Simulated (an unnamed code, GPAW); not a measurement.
# Polarisability and absorbance of two-dimensional PbO2 (model structure)

A sheet has no bulk dielectric constant, so the results for PbO2 (model structure) are given per area. The structure is a model built here, which may or may not match a known phase. The cell is first relaxed with the unnamed code.

Main program and level: GPAW 26.7.0; DFT, PBE, plane-wave PAW (GPAW data sets), scalar-relativistic, RPA, optical limit.

### Step 1. The structure

The cell holds 3 atoms: 1 Pb and 2 O. Cell: a = 3.309 Å, b = 3.309 Å, c = 27.956 Å, α = 90.0°, β = 90.0°, γ = 60.0°. All Sn replaced by Pb in a single layer of SnO2. Vacuum lies along c. The height across the vacuum is the one that the program set for its solve, not the one typed.

Structure file:

```cif
data_structure
_symmetry_space_group_name_H-M 'P 1'
_symmetry_Int_Tables_number 1
_cell_length_a 3.3094
_cell_length_b 3.3094
_cell_length_c 27.9559
_cell_angle_alpha 90.000
_cell_angle_beta 90.000
_cell_angle_gamma 60.000
_cell_volume 265.15
loop_
_atom_site_label
_atom_site_type_symbol
_atom_site_fract_x
_atom_site_fract_y
_atom_site_fract_z
_atom_site_occupancy
Pb1 Pb 0.33333 0.33333 0.32249 1
O2 O 0.00000 0.00000 0.28532 1
O3 O 0.66667 0.66667 0.35965 1
```

### Step 2. Relaxation

The structure was built or cut out here, so it is relaxed before any spectrum is computed.

This step: DFT, PBE, plane-wave PAW, default files, scalar-relativistic, relaxation (unnamed code).

input.yaml

```yaml
crystal:
  lattice:
    - [3.3093720308, -2.9e-09, 0.0]
    - [1.6546860179, 2.8660002478, 0.0]
    - [0.0, 0.0, 18.03074667]
  atoms:
    - { symbol: Pb, position: [0.3333333333, 0.3333333333, 0.5] }
    - { symbol: O, position: [0.0, 0.0, 0.44237743] }
    - { symbol: O, position: [0.6666666667, 0.6666666667, 0.55762257] }
  periodic: [true, true, false]
kpoints:
  mp_grid: { grid: [8, 8, 1] }
scf:
  occupations: { method: fermi_dirac, width: 0.05 }
hamiltonian:
  xc: pbe
output:
  forces: true
  stress: true
relax:
  f_tol: 0.02
  max_steps: 50
  cell: {}
```

Run with:

```
> dft run input.yaml --threads 1 --pin off --max-ram 4096MiB --backend cpu --events-out ev --progress --plain --runs-dir out
```

Numbers of over 12 decimals in the logs are rounded to 6 here.

What it wrote:

```text
Warning: crystal.periodic: the lattice vector that does not repeat stood 0.000° off the slab's normal, 18.031 Å along it as the deck builds it. The run solves the slab on a vector along the normal, 27.956 Å long, with every atom where it was (on the deck's vector they left 15.95 Å outside them, and the widest stretch free of ions among them is 1.04 Å). A fractional position that the run reports is one of the run's ce [...]
crystal.periodic: the lattice vector that does not repeat stood 0.000° off the slab's normal, 18.031 Å along it as the deck builds it. The run solves the slab on a vector along the normal, 27.956 Å long, with every atom where it was (on the deck's vector they left 15.95 Å outside them, and the widest stretch free of ions among them is 1.04 Å). A fractional position that the run reports is one of the run's cell, which [...]
Engine: dft, aarch64-unknown-linux-gnu
Pseudopotentials: kind: paw
Pseudopotential: Pb, paw, valence charge 14, recommended cutoff 420 eV (normal), Pb.paw
Pseudopotential: O, paw, valence charge 6, recommended cutoff 420 eV (normal), O.paw
Functional definition: PBE
  parameter kappa = 0.804
  parameter beta = 0.066725
  exchange = pbe_x(kappa = kappa, mu = beta*pi^2/3)
  correlation = pbe_c(beta = beta)
Crystal: 3 atoms, lattice volume = 265.152 Å³
Basis set: ecut = 420 eV, 5253 PW (Γ), exchange–correlation on 48×48×384 points (8 copies of the dense FFT grid, shifted against one another)
Bands: 17, of which v1, the nominal top of the filled ones, is band 13 counted from 1 (12 counted from 0)
Symmetry: 12 space group operations
Space group: P-3m1 (ITA 164), of the structure as read, at distance tolerance 6.4e-5 Å
k-points: 10 of 64
Non-local potential: Pb, projectors of the file, l = 0: 2, l = 1: 2, l = 2: 2, l = 3: 2
Non-local potential: O, projectors of the file, l = 0: 2, l = 1: 2, l = 2: 1
PAW form: soft (Blöchl's): semilocal exchange-correlation on the pseudo side does not see the compensation charge
PAW one-centre angular grid: Pb, 590 points (default); XC on 64 Gauss nodes
PAW one-centre angular grid: O, 110 points (default); XC on 64 Gauss nodes
Initial density: superposition of atomic densities (neutral atoms: chi_scale 0, normalization atom), corrected by the library's trained network
Initial wavefunctions: pseudopotential atomic-orbital guess
Functional: x = pbe(κ = 0.804, μ = 0.219515), c = pbe(β = 0.066725)
SCF iter   1: F=—  HF=-13038.299727 eV  |F-HF|=—  |Δ(HF+E_count)|=         —  Δρ=1.39e-3  dr2=4.36e-3  ethr=1.77e-3  ⟨swp⟩=13.0  Hψ=1670  notcnv=0
preconditioner: auto → none  [insulator: Δε(μ)=1.675 eV  Ē_g=16.777 eV  σ=0.050 eV  W_gap=1.00  n_scr=16 (ndim 8)  ℏωp=11.6 eV  f_vac=0.816  D(μ)=0.00/eV (n_scr^D=0)  ε∞_Penn≈1.5]
SCF iter   2: F=—  HF=-13038.300130 eV  |F-HF|=—  |Δ(HF+E_count)|=   4.03e-4  Δρ=8.38e-4  dr2=1.09e-3  ethr=1.68e-5  ⟨swp⟩=3.8  Hψ=587  notcnv=0
SCF iter   3: F=—  HF=-13038.300288 eV  |F-HF|=—  |Δ(HF+E_count)|=   1.58e-4  Δρ=3.53e-4  dr2=1.85e-4  ethr=4.20e-6  ⟨swp⟩=4.0  Hψ=416  notcnv=0
SCF iter   4: F=—  HF=-13038.300460 eV  |F-HF|=—  |Δ(HF+E_count)|=   1.71e-4  Δρ=1.52e-4  dr2=3.91e-5  ethr=7.13e-7  ⟨swp⟩=3.0  Hψ=365  notcnv=0
SCF iter   5: F=—  HF=-13038.300499 eV  |F-HF|=—  |Δ(HF+E_count)|=   3.93e-5  Δρ=3.81e-5  dr2=2.74e-6  ethr=1.50e-7  ⟨swp⟩=3.3  Hψ=373  notcnv=0
SCF iter   6: F=-13038.300509 eV  HF=-13038.300508 eV  |F-HF|=2.69e-7  |Δ(HF+E_count)|=   9.25e-6  Δρ=3.50e-6  dr2=3.53e-8  ethr=3.85e-10  ⟨swp⟩=7.5  Hψ=1273  notcnv=0
SCF 1 converged in 6 iterations: F = -13038.300509 eV  dr2 = 3.53e-8
  greatest PAW one-centre occupation: 0.988 electrons in one spin orbital (limit 2), on the Pb atom at site 0 (counted from 0), in its partial waves of l = 2
relax step   1: F+E_penalty+E_count = -13038.30050862 eV  Δ(F+E_penalty+E_count) = +0.000e0 eV  max|allowed force component| = 8.318e-1 eV/Å  Δτ_max = 0.0000 Å  P = +6.692 N/m  Ω = 265.152 Å³  fix = [c, alpha, beta]  reactions: c +0.000 N/m  (6 SCF iters, dr2 threshold 1.00e-7 eV, accepted)
Crystal: 3 atoms, lattice volume = 279.366 Å³
Basis set: ecut = 420 eV, 5469 PW (Γ), exchange–correlation on 48×48×384 points (8 copies of the dense FFT grid, shifted against one another)
Initial density: handed on by an earlier stage of this run
Initial wavefunctions: those handed on with the density
iter 1 solved again at ethr=3.38e-4 eV; its pass at ethr=3.10e-3 eV (dr2=8.80e-2 eV) is discarded
SCF iter   1: F=—  HF=-13038.448161 eV  |F-HF|=—  |Δ(HF+E_count)|=         —  Δρ=6.27e-3  dr2=9.14e-2  ethr=3.38e-4  ⟨swp⟩=2.5  Hψ=1575  notcnv=0
preconditioner: auto → none  [insulator: Δε(μ)=1.277 eV  Ē_g=16.232 eV  σ=0.050 eV  W_gap=1.00  n_scr=16 (ndim 8)  ℏωp=11.3 eV  f_vac=0.816  D(μ)=0.00/eV (n_scr^D=0)  ε∞_Penn≈1.5]
SCF iter   2: F=—  HF=-13038.431886 eV  |F-HF|=—  |Δ(HF+E_count)|=   1.63e-2  Δρ=3.76e-3  dr2=3.02e-2  ethr=3.38e-4  ⟨swp⟩=3.3  Hψ=384  notcnv=0
SCF iter   3: F=—  HF=-13038.423747 eV  |F-HF|=—  |Δ(HF+E_count)|=   8.14e-3  Δρ=8.38e-4  dr2=8.61e-4  ethr=1.16e-4  ⟨swp⟩=3.3  Hψ=455  notcnv=0
SCF iter   4: F=—  HF=-13038.423832 eV  |F-HF|=—  |Δ(HF+E_count)|=   8.50e-5  Δρ=2.19e-4  dr2=4.39e-5  ethr=3.31e-6  ⟨swp⟩=3.4  Hψ=383  notcnv=0
SCF iter   5: F=—  HF=-13038.423879 eV  |F-HF|=—  |Δ(HF+E_count)|=   4.73e-5  Δρ=3.53e-5  dr2=1.63e-6  ethr=1.69e-7  ⟨swp⟩=3.0  Hψ=330  notcnv=0
SCF iter   6: F=-13038.423880 eV  HF=-13038.423880 eV  |F-HF|=6.41e-8  |Δ(HF+E_count)|=   9.28e-7  Δρ=6.64e-6  dr2=4.91e-8  ethr=1.15e-9  ⟨swp⟩=8.0  Hψ=952  notcnv=0
SCF 2 converged in 6 iterations: F = -13038.423880 eV  dr2 = 4.91e-8
  greatest PAW one-centre occupation: 0.987 electrons in one spin orbital (limit 2), on the Pb atom at site 0 (counted from 0), in its partial waves of l = 2
relax step   2: F+E_penalty+E_count = -13038.42388022 eV  Δ(F+E_penalty+E_count) = -1.234e-1 eV  max|allowed force component| = 3.463e-2 eV/Å  Δτ_max = 0.0271 Å  P = +0.504 N/m  Ω = 279.366 Å³  energy of the carried Pulay correction = -7.472e-3 eV  fix = [c, alpha, beta]  reactions: c +0.000 N/m  (6 SCF iters, dr2 threshold 3.00e-7 eV, accepted)
Crystal: 3 atoms, lattice volume = 281.207 Å³
Basis set: ecut = 420 eV, 5493 PW (Γ), exchange–correlation on 48×48×384 points (8 copies of the dense FFT grid, shifted against one another)
iter 1 solved again at ethr=2.10e-6 eV; its pass at ethr=3.10e-3 eV (dr2=5.46e-4 eV) is discarded
SCF iter   1: F=—  HF=-13038.423949 eV  |F-HF|=—  |Δ(HF+E_count)|=         —  Δρ=4.32e-4  dr2=5.60e-4  ethr=2.10e-6  ⟨swp⟩=4.0  Hψ=1447  notcnv=0
preconditioner: auto → none  [insulator: Δε(μ)=1.298 eV  Ē_g=16.264 eV  σ=0.050 eV  W_gap=1.00  n_scr=16 (ndim 8)  ℏωp=11.3 eV  f_vac=0.815  D(μ)=0.00/eV (n_scr^D=0)  ε∞_Penn≈1.5]
SCF iter   2: F=—  HF=-13038.423851 eV  |F-HF|=—  |Δ(HF+E_count)|=   9.82e-5  Δρ=3.03e-4  dr2=1.67e-4  ethr=2.10e-6  ⟨swp⟩=3.1  Hψ=331  notcnv=0
SCF iter   3: F=—  HF=-13038.423819 eV  |F-HF|=—  |Δ(HF+E_count)|=   3.21e-5  Δρ=8.72e-5  dr2=1.29e-5  ethr=6.44e-7  ⟨swp⟩=3.5  Hψ=340  notcnv=0
SCF iter   4: F=—  HF=-13038.423818 eV  |F-HF|=—  |Δ(HF+E_count)|=   4.11e-7  Δρ=2.59e-5  dr2=7.28e-7  ethr=4.95e-8  ⟨swp⟩=3.4  Hψ=374  notcnv=0
SCF iter   5: F=-13038.423819 eV  HF=-13038.423819 eV  |F-HF|=9.42e-9  |Δ(HF+E_count)|=   3.39e-7  Δρ=3.11e-6  dr2=1.71e-8  ethr=1.15e-9  ⟨swp⟩=7.5  Hψ=858  notcnv=0
SCF 3 converged in 5 iterations: F = -13038.423819 eV  dr2 = 1.71e-8
relax step   3: F+E_penalty+E_count = -13038.42381855 eV  Δ(F+E_penalty+E_count) = +6.167e-5 eV  max|allowed force component| = 2.278e-2 eV/Å  Δτ_max = 0.0041 Å  P = +0.040 N/m  Ω = 281.207 Å³  energy of the carried Pulay correction = -8.412e-3 eV  fix = [c, alpha, beta]  reactions: c +0.000 N/m  (5 SCF iters, dr2 threshold 3.00e-7 eV, accepted)
[...]
relax step   4: F+E_penalty+E_count = -13038.42391737 eV  Δ(F+E_penalty+E_count) = -9.882e-5 eV  max|allowed force component| = 2.816e-3 eV/Å  Δτ_max = 0.0029 Å  P = -0.005 N/m  Ω = 281.117 Å³  energy of the carried Pulay correction = -8.366e-3 eV  fix = [c, alpha, beta]  reactions: c -0.000 N/m  (5 SCF iters, dr2 threshold 3.24e-8 eV, accepted)
[...]
relax step   5: F+E_penalty+E_count = -13038.43617271 eV  Δ(F+E_penalty+E_count) = -1.226e-2 eV  max|allowed force component| = 1.735e-3 eV/Å  Δτ_max = 0.0000 Å  P = +0.225 N/m  Ω = 281.117 Å³  fix = [c, alpha, beta]  reactions: c +0.000 N/m  stress off target by 2.25e-1 N/m on what of the cell is left free  SCF on the basis re-selected at this cell (its energy is not comparable with the rows above)  (7 SCF iters)
[...]
relax step   6: F+E_penalty+E_count = -13038.43595968 eV  Δ(F+E_penalty+E_count) = +2.130e-4 eV  max|allowed force component| = 3.705e-4 eV/Å  Δτ_max = 0.0028 Å  P = +0.023 N/m  Ω = 282.062 Å³  energy of the carried Pulay correction = -4.804e-4 eV  fix = [c, alpha, beta]  reactions: c +0.000 N/m  (5 SCF iters, dr2 threshold 8.66e-8 eV, accepted)
iter 1 solved again at ethr=5.25e-8 eV; its pass at ethr=3.10e-3 eV (dr2=1.37e-5 eV) is discarded
SCF iter   1: F=—  HF=-13038.436213 eV  |F-HF|=—  |Δ(HF+E_count)|=         —  Δρ=2.05e-5  dr2=7.67e-8  ethr=5.25e-8  ⟨swp⟩=7.3  Hψ=2530  notcnv=0
preconditioner: auto → none  [insulator: Δε(μ)=1.287 eV  Ē_g=16.233 eV  σ=0.050 eV  W_gap=1.00  n_scr=16 (ndim 8)  ℏωp=11.3 eV  f_vac=0.815  D(μ)=0.00/eV (n_scr^D=0)  ε∞_Penn≈1.5]
SCF iter   2: F=—  HF=-13038.436353 eV  |F-HF|=—  |Δ(HF+E_count)|=   1.40e-4  Δρ=9.98e-6  dr2=1.83e-8  ethr=2.95e-10  ⟨swp⟩=4.0  Hψ=446  notcnv=0
SCF iter   3: F=—  HF=-13038.436418 eV  |F-HF|=—  |Δ(HF+E_count)|=   6.59e-5  Δρ=2.82e-6  dr2=1.31e-8  ethr=7.05e-11  ⟨swp⟩=4.2  Hψ=447  notcnv=0
SCF iter   4: F=—  HF=-13038.436423 eV  |F-HF|=—  |Δ(HF+E_count)|=   4.83e-6  Δρ=6.47e-7  dr2=2.24e-10  ethr=5.03e-11  ⟨swp⟩=3.7  Hψ=370  notcnv=0
SCF iter   5: F=-13038.436425 eV  HF=-13038.436424 eV  |F-HF|=1.46e-7  |Δ(HF+E_count)|=   1.14e-6  Δρ=1.23e-7  dr2=8.47e-12  ethr=1.00e-12  ⟨swp⟩=8.8  Hψ=1437  notcnv=0
SCF 7 converged in 5 iterations: F = -13038.436425 eV  dr2 = 8.47e-12
relax step   7: F+E_penalty+E_count = -13038.43642456 eV  Δ(F+E_penalty+E_count) = -4.649e-4 eV  max|allowed force component| = 3.981e-4 eV/Å  Δτ_max = 0.0000 Å  P = +0.027 N/m  Ω = 282.062 Å³  fix = [c, alpha, beta]  reactions: c +0.000 N/m  stress off target by 2.66e-2 N/m on what of the cell is left free  SCF on the basis re-selected at this cell (its energy is not comparable with the rows above)  (5 SCF iters)
basis re-selected at this cell: Δ(F+E_penalty+E_count) = -4.649e-4 eV, ΔP = +0.003 N/m vs the last step (what re-selecting the basis moved, of the pressure what is left beyond the Pulay correction that the steps carried, after the strain that the cell walked since its last selection, with what the two solves' SCF thresholds leave and, on support functions, any second-order correction that the steps lacked; it is no m [...]
SCF converged after 5 iterations
Free energy (F): -13038.436425 eV
Harris-Foulkes:  -13038.436424 eV  (|F-HF|=1.46e-7)
Internal energy: -13038.436424 eV  (E = F + TS)
E sigma→0 (E₀):  -13038.436424 eV
Entropy (-TS):   -0.000001 eV (-0.000 meV/atom)
Fermi energy:    -7.365865 eV
--- Per-component energies (eV) ---
  E_band       = -449.364644
  E_kinetic    = 637.328762
  E_local      = -37910.524761  (includes V_loc(G=0)·N_el)
  E_nonlocal   = 451.105854
  E_hartree    = 18554.749243
  E_xc         = -363.148167
  E_vxc        = -314.665932  (∫ρ·V_xc dr)
  E_paw        = -10731.708130  (= ΣΔE_a)
  E_vpaw       = -422.111593  (= ΣTr[D̂ρ^β])
  E_aug_tail   = 0.004720  (compensation charges beyond the density's cutoff)
  E_ewald      = 16323.756055
  E_smearing   = -0.000001  (= −TS)
  E_closure    = 0.000000  (closes the sum)
  Σ components = -13038.436425   (vs F -13038.436425, Δ=0.00e0)
--- Forces (eV/Å), atoms counted from 1 ---
  atom   1  Pb    -0.00000000     0.00000000     0.00000000
  atom   2  O     -0.00000000     0.00000000     0.00039805
  atom   3  O      0.00000000    -0.00000000    -0.00039805
  max |Σ_I F_I| component: 1.85e-17 eV/Å
--- 2D stress c σ (N/m, compression-positive) ---
        0.026630       0.000000       0.000000
        0.000000       0.026630      -0.000000
        0.000000      -0.000000       0.000000
  P = ½ c Tr σ = 0.0266 N/m
--- Relaxed structure (5 steps of the walk, 5 accepted, 2 SCFs on fresh bases) ---
  F+E_penalty+E_count = -13038.43642456 eV   max|allowed force component| = 3.981e-4 eV/Å   (the final SCF, on the basis selected at the relaxed cell)
  cell:  # Å, volume = 282.0621 Å³
    - [3.413267, -2.9842106686830684e-9, 0]
    - [1.706633, 2.955976, 0]
    - [0, 0, 27.955912]
  atoms:
    - { symbol: Pb, position: [0.333333, 0.333333, 0.322485] }
    - { symbol: O, position: [4.444805133485256e-19, 0, 0.284500] }
    - { symbol: O, position: [0.666667, 0.666667, 0.360471] }
```

Wall time 21 s (1 thread of Arm Neoverse V1, shared host); peak memory 0.44 GiB.

With the open boundary the program solves in a cell lengthened to 28.0 Å along the normal; volumes below are of that cell.

The steps of the relaxation:

| step | energy less that of the first step (eV) | largest force component (eV/Å) | volume (Å³) |
| --- | --- | --- | --- |
| 1 | 0.0000 | 0.8318 | 265.15 |
| 2 | -0.1234 | 0.0346 | 279.37 |
| 3 | -0.1233 | 0.0228 | 281.21 |
| 4 | -0.1234 | 0.0028 | 281.12 |
| 5* | -0.1357 | 0.0017 | 281.12 |
| 6 | -0.1355 | 0.0004 | 282.06 |
| 7* | -0.1359 | 0.0004 | 282.06 |

Relaxation steps marked * repeat the geometry before them on a plane-wave basis chosen anew for their cell, so energy and pressure can jump there.

Forces are held to the 12 operations that the run works with; a distortion that breaks them can't arise in this run.

| cell as run | before | after | change |
| --- | --- | --- | --- |
| a (Å) | 3.309 | 3.413 | +3.1 % |
| b (Å) | 3.309 | 3.413 | +3.1 % |

The atoms that moved most (Å, along periodic axes as changes of fractional coordinates times the final cell, across vacuum about the mean position):

| atom | dx | dy | dz | length |
| --- | --- | --- | --- | --- |
| O3 | 0.000 | 0.000 | 0.023 | 0.023 |
| O2 | 0.000 | 0.000 | -0.023 | 0.023 |

The relaxed structure:

```cif
data_structure
_symmetry_space_group_name_H-M 'P 1'
_symmetry_Int_Tables_number 1
_cell_length_a 3.4133
_cell_length_b 3.4133
_cell_length_c 27.9559
_cell_angle_alpha 90.000
_cell_angle_beta 90.000
_cell_angle_gamma 60.000
_cell_volume 282.06
loop_
_atom_site_label
_atom_site_type_symbol
_atom_site_fract_x
_atom_site_fract_y
_atom_site_fract_z
_atom_site_occupancy
Pb1 Pb 0.33333 0.33333 0.32249 1
O2 O 0.00000 0.00000 0.28450 1
O3 O 0.66667 0.66667 0.36047 1
```

The relaxation ends with a largest force component of 4.0e-4 eV/Å.

[end of part 1 of 2]

[Machine, clock and banner lines and Python warnings are left out of the logs.]

[Logs are printed without paths, hosts, clocks, repeated set-up lines and the standing remarks that a program may print on its own settings, such as how far it seeks lower states.]

[Hosts, paths, dates, database ids (printed as entryN), source tags and the programs' standing remarks are cut or masked in the printed files.]
